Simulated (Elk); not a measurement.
# BaTiO3: convergence and level of theory in optics, part 2 of 2

Settings are changed, step by step, from a base run on BaTiO3.

Elk 11.2.3 (patched build); DFT, LDA, all-electron APW+lo, Dirac cores, scalar-relativistic bands, independent-particle optical response without local fields.

So far. Step 7 (Ground state with TB-mBJ): With TB-mBJ the gap on the mesh is 2.37 eV, against 1.69 eV in the first ground state. Step 8 (Functional TB-mBJ): ε∞ goes from 6.98 to 5.73, at 4.9 times the base run's time with the bands' step included (this step alone took 2.1 s, against 1.8 s).

**9. RPA with local fields, TB-mBJ (continued)**

Level of this step: DFT, mBJ, all-electron APW+lo, Dirac cores, scalar-relativistic bands, RPA, optical limit (Elk).

The runs together, line E ∥ x. The Im ε, E ∥ x by photon energy; read off at these points:

```csv
photon energy (eV),functional TB-mBJ,"RPA with local fields, TB-mBJ"
0.00,0,-
0.50,0.0258,0.0245
1.00,0.0569,0.0539
1.50,0.103,0.0973
2.00,0.197,0.184
2.50,0.679,0.626
3.00,1.66,1.50
3.50,3.42,3.05
4.00,7.47,6.99
4.40,8.51,8.28
4.50,8.28,8.22
5.00,5.16,5.50
5.50,2.52,2.63
5.92,4.28,4.47
6.00,4.05,4.26
6.50,3.37,3.56
7.00,2.26,2.40
7.50,2.85,3.00
8.00,2.99,2.96
8.50,2.52,2.49
9.00,3.77,3.54
9.50,3.38,3.11
10.00,3.87,3.49
10.36,4.35,3.92
10.50,4.10,3.68
11.00,2.98,2.80
11.50,2.76,2.62
12.00,2.18,2.06
12.50,2.09,2.01
13.00,1.32,1.27
13.50,1.20,1.18
14.00,0.734,0.744
14.50,0.682,0.699
15.00,0.698,0.806
15.50,0.664,0.751
```

Against “functional TB-mBJ”: ε∞ goes from 5.73 to 5.48, at 3.7 times that run's time with the bands' step included (this step alone took 7.7 min, against 2.1 s).

**10. Bootstrap kernel, TB-mBJ**

The bootstrap kernel takes its long-range strength from the dielectric function itself, with no typed parameter.

This step: DFT, mBJ, all-electron APW+lo, Dirac cores, scalar-relativistic bands, linear-response TDDFT with the bootstrap kernel, optical limit (Elk 11.2.3 (patched build)).

elk.in reads:

```
tasks
  320

fxctype
  210

gmaxrf
  1.9

optcomp
  1 1
  3 3

xctype
  100 208 12

metagga
  .true.

nempty
  8

lorbcnd
  .true.

rgkmax
  7.0

swidth
  0.0055124

wplot
  400 100 0
  0.0 0.58799

sppath
  './'

avec
  7.558526553278 0.000000000000 0.000000000000
  0.000000000000 7.558526553278 0.000000000000
  0.000000000000 0.000000000000 7.592919568746

atoms
  3
  'Ba.in'
  1
  0.000000000000 0.000000000000 0.000000000000   0.000 0.000 0.000
  'Ti.in'
  1
  0.500000000000 0.500000000000 0.500000000000   0.000 0.000 0.000
  'O.in'
  3
  0.000000000000 0.500000000000 0.500000000000   0.000 0.000 0.000
  0.500000000000 0.000000000000 0.500000000000   0.000 0.000 0.000
  0.500000000000 0.500000000000 0.000000000000   0.000 0.000 0.000

ngridk
  6 6 6
```

Started as:

```bash
$ OMP_NUM_THREADS=4 elk
```

Log:

```text
┌─────────────────────────────────┐
│ Elk code version 11.2.3 started │
└─────────────────────────────────┘

Info(readinput): parameters set by metagga option
 lmaxi : 2
 gmaxvr :    16.00000000
 nrmtscf :    3.000000000
 msmgmt : 4
 epspot :    1000000.000
 epsengy :   0.1000000000E-05
 rminall :   0.1000000000E-04

┌────────────────────┐
│ Current task : 320 │
└────────────────────┘
Info(checkmt): changed muffin-tin radius of species 2 (Ti) from   2.4000 to   2.1310
Info(checkmt): changed muffin-tin radius of species 3 (O) from   1.8000 to   1.5983
Info(tddftlr): done 10 bootstrap iterations
 head of matrix v⁻¹⸍² f_xc v⁻¹⸍² :   0.1505680055
  multiplied by -4π gives α :   -1.892093360

Info(tddftlr):
 Dielectric tensor written to EPSILON_TDDFT_ij.OUT
 Inverse written to EPSINV_TDDFT_ij.OUT
 Macroscopic part written to EPSM_TDDFT_ij.OUT
 for components
  i = 1, j = 1
  i = 3, j = 3

 Faraday angle parameters Δδ and Δβ written to FARADAY.OUT
 MOKE Kerr angle written to KERR_TDDFT.OUT
 Magnetic linear dichroism (MLD) spectrum written to MLD.OUT

 Note that the q-vector is zero and therefore the head of the
 tensor is a 3 × 3 matrix and the wings are 3 × ngrf matrices

┌──────────────────┐
│ Elk code stopped │
└──────────────────┘
```

The job ended after 7.7 min (4 threads of Arm Neoverse V1, shared host; peak memory 0.29 GiB; 30 min of CPU time).

Read-outs, printed or worked out from the files:

| Property | Result |
| --- | --- |
| electronic dielectric constant ε∞, mean over x, y and z (by symmetry where fewer were run) | 6.232 |

TB-mBJ gaps from this build of Elk lie 0.1 to 0.25 eV off published all-electron values in test cases.

The runs together, line E ∥ x. The Im ε, E ∥ x by photon energy; read off at these points:

```csv
photon energy (eV),"RPA with local fields, TB-mBJ","bootstrap kernel, TB-mBJ"
0.50,0.0245,0.0336
1.00,0.0539,0.0747
1.50,0.0973,0.138
2.00,0.184,0.269
2.50,0.626,0.979
3.00,1.50,2.49
3.50,3.05,5.46
3.88,6.88,10.9
4.00,6.99,9.93
4.50,8.22,8.82
5.00,5.50,5.03
5.50,2.63,2.88
5.92,4.47,4.77
6.00,4.26,4.38
6.50,3.56,3.58
7.00,2.40,2.48
7.50,3.00,3.11
8.00,2.96,3.06
8.50,2.49,2.76
9.00,3.54,3.79
9.50,3.11,3.20
10.00,3.49,3.51
10.36,3.92,3.81
10.50,3.68,3.49
11.00,2.80,2.54
11.50,2.62,2.44
12.00,2.06,1.93
12.50,2.01,1.86
13.00,1.27,1.18
13.50,1.18,1.11
14.00,0.744,0.710
14.50,0.699,0.679
15.00,0.806,0.782
15.50,0.751,0.732
```

Against “RPA with local fields, TB-mBJ”: ε∞ goes from 5.48 to 6.23, at about the same cost with the bands' step included (this step alone took 7.7 min, against 7.7 min).

**11. The ladder**

Times include the step that made the bands; memory is that of the last step alone.

Times are for 4 threads of Arm Neoverse V1, shared host. Results by setting:

```csv
no.,run,"electronic dielectric constant ε∞, mean over x, y and z (by symmetry where fewer were run)",time,memory (GiB)
1,independent particles,6.981,34 s,0.04
2,RPA with local fields,6.714,4.5 min,0.15
3,functional PBE,6.723,42 s,0.04
4,functional TB-mBJ,5.732,2.8 min,0.07
5,"RPA with local fields, TB-mBJ",5.476,11 min,0.3
6,"bootstrap kernel, TB-mBJ",6.232,11 min,0.29
```

**12. Results**

| Quantity | Value |
| --- | --- |
| electronic dielectric constant ε∞, mean over x, y and z (by symmetry where fewer were run) (independent particles) | 6.98 |

In words: ε∞ moves most in “RPA with local fields, TB-mBJ” (-22 %), “functional TB-mBJ” (-18 %) and “bootstrap kernel, TB-mBJ, local fields included” (-11 %). On the mesh the gap is 1.69 eV and the least direct gap 1.82 eV, so on this mesh the band edges lie at different points. With PBE the gap on the mesh is 1.79 eV, against 1.69 eV in the first ground state. With TB-mBJ the gap on the mesh is 2.37 eV, against 1.69 eV in the first ground state. Across the runs of step 11 the electronic dielectric constant ε∞, mean over x, y and z (by symmetry where fewer were run) runs from 5.48 (RPA with local fields, TB-mBJ) to 6.98 (independent particles), while the wall time spans a factor of 18. In the base spectrum excitons and phonon-assisted transitions are missing, and so are local fields; LDA gaps are as a rule too small, which pulls the onset down and ε∞ up. Long-range and bootstrap kernels model the attraction of electron and hole only roughly. Spin-orbit coupling is left out although heavy atoms are present. In the base run the sum runs over mesh points 0.26 Å⁻¹ apart with no interpolation, so peaks are partly noise of the mesh and static values carry its error.

[Machine, clock and banner lines and Python warnings are left out of the logs.]

[Logs are printed without paths, hosts, clocks, repeated set-up lines and the standing remarks that a program may print on its own settings, such as how far it seeks lower states.]

[Hosts, paths, dates, database ids (printed as entryN), source tags and the programs' standing remarks are cut or masked in the printed files.]
